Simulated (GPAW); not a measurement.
Entries from a set of simulations; values are calculated unless marked as measured.

### How the form of the self-energy moves the gap of GaP (P6_3mc)

It takes space group P6_3mc (No. 186, hexagonal). The conventional cell has a = 3.842 Å, b = 3.842 Å, c = 6.333 Å, α = 90.00°, β = 90.00°, γ = 120.00°. Ga has 4 P at 2.36 to 2.37 Å nearest. Nearest to P lie 4 Ga at 2.36 to 2.37 Å. Farther neighbours are not listed.

- method: DFT, LDA, plane waves, PAW (and 1 further level or step)
- program: GPAW 26.7.0
- settings of one run: cutoff 450 eV, GPAW PAW setups 1.2.1 data release, 3×3×2 k-mesh, nbands 193
- notes: The cell and positions are those that the Materials Project relaxed with its own functionals (PBE, PBE+U or r2SCAN), kept fixed. This is not the form that GaP usually takes at ambient conditions. Limits: no spin-orbit coupling. Bands and cutoff are finite, so the gap is not at the basis limit. The miss can reach some tenths of an eV and take either sign; the mesh is an error of its own. The 3×3×2 mesh is coarse for this cell, which bears on the long-range parts of exchange and screening.
- G0W0, Godby-Needs plasmon pole: 2.332 eV
- G0W0 with rALDA vertex: 2.287 eV
- known limits: not at the basis limit; no spin-orbit coupling; coarse k mesh

G0W0 with rALDA vertex: −0.044 eV against G0W0, Godby-Needs plasmon pole, at other bands or cutoff, so not like for like. With the rALDA kernel as a vertex the gap is 2.27 eV (in the polarisability), 2.39 eV (in the self-energy) and 2.33 eV (in both), against 2.33 eV without.

Wall times in the study that this comes from, which may hold more runs than are used here (GPAW, LDA, GaP, 4 atoms, k-mesh 3×3×2, cutoff 450 eV), on shared hosts:

| run | bands | screening cutoff | frequencies | hardware | wall time |
| --- | --- | --- | --- | --- | --- |
| states at fixed density | 193 | – | – | 6 MPI ranks of AMD EPYC 7R43 (Zen 3) | 7.1 s |
| GW | 183 | 100 eV | plasmon pole | 8 MPI ranks of AMD EPYC 7R43 (Zen 3) | 86 s |
| GW | 85 | 60 eV | plasmon pole | 8 MPI ranks of AMD EPYC 7R43 (Zen 3) | 22 s |

Each time is that of one step. Some steps read the files of earlier runs, which need not all be listed here.

[Runs of the session that timed out or met a known fault of the program may be left out.]

[Hosts, paths, dates, database ids (printed as entryN), source tags and the programs' standing remarks are cut or masked in the printed files.]
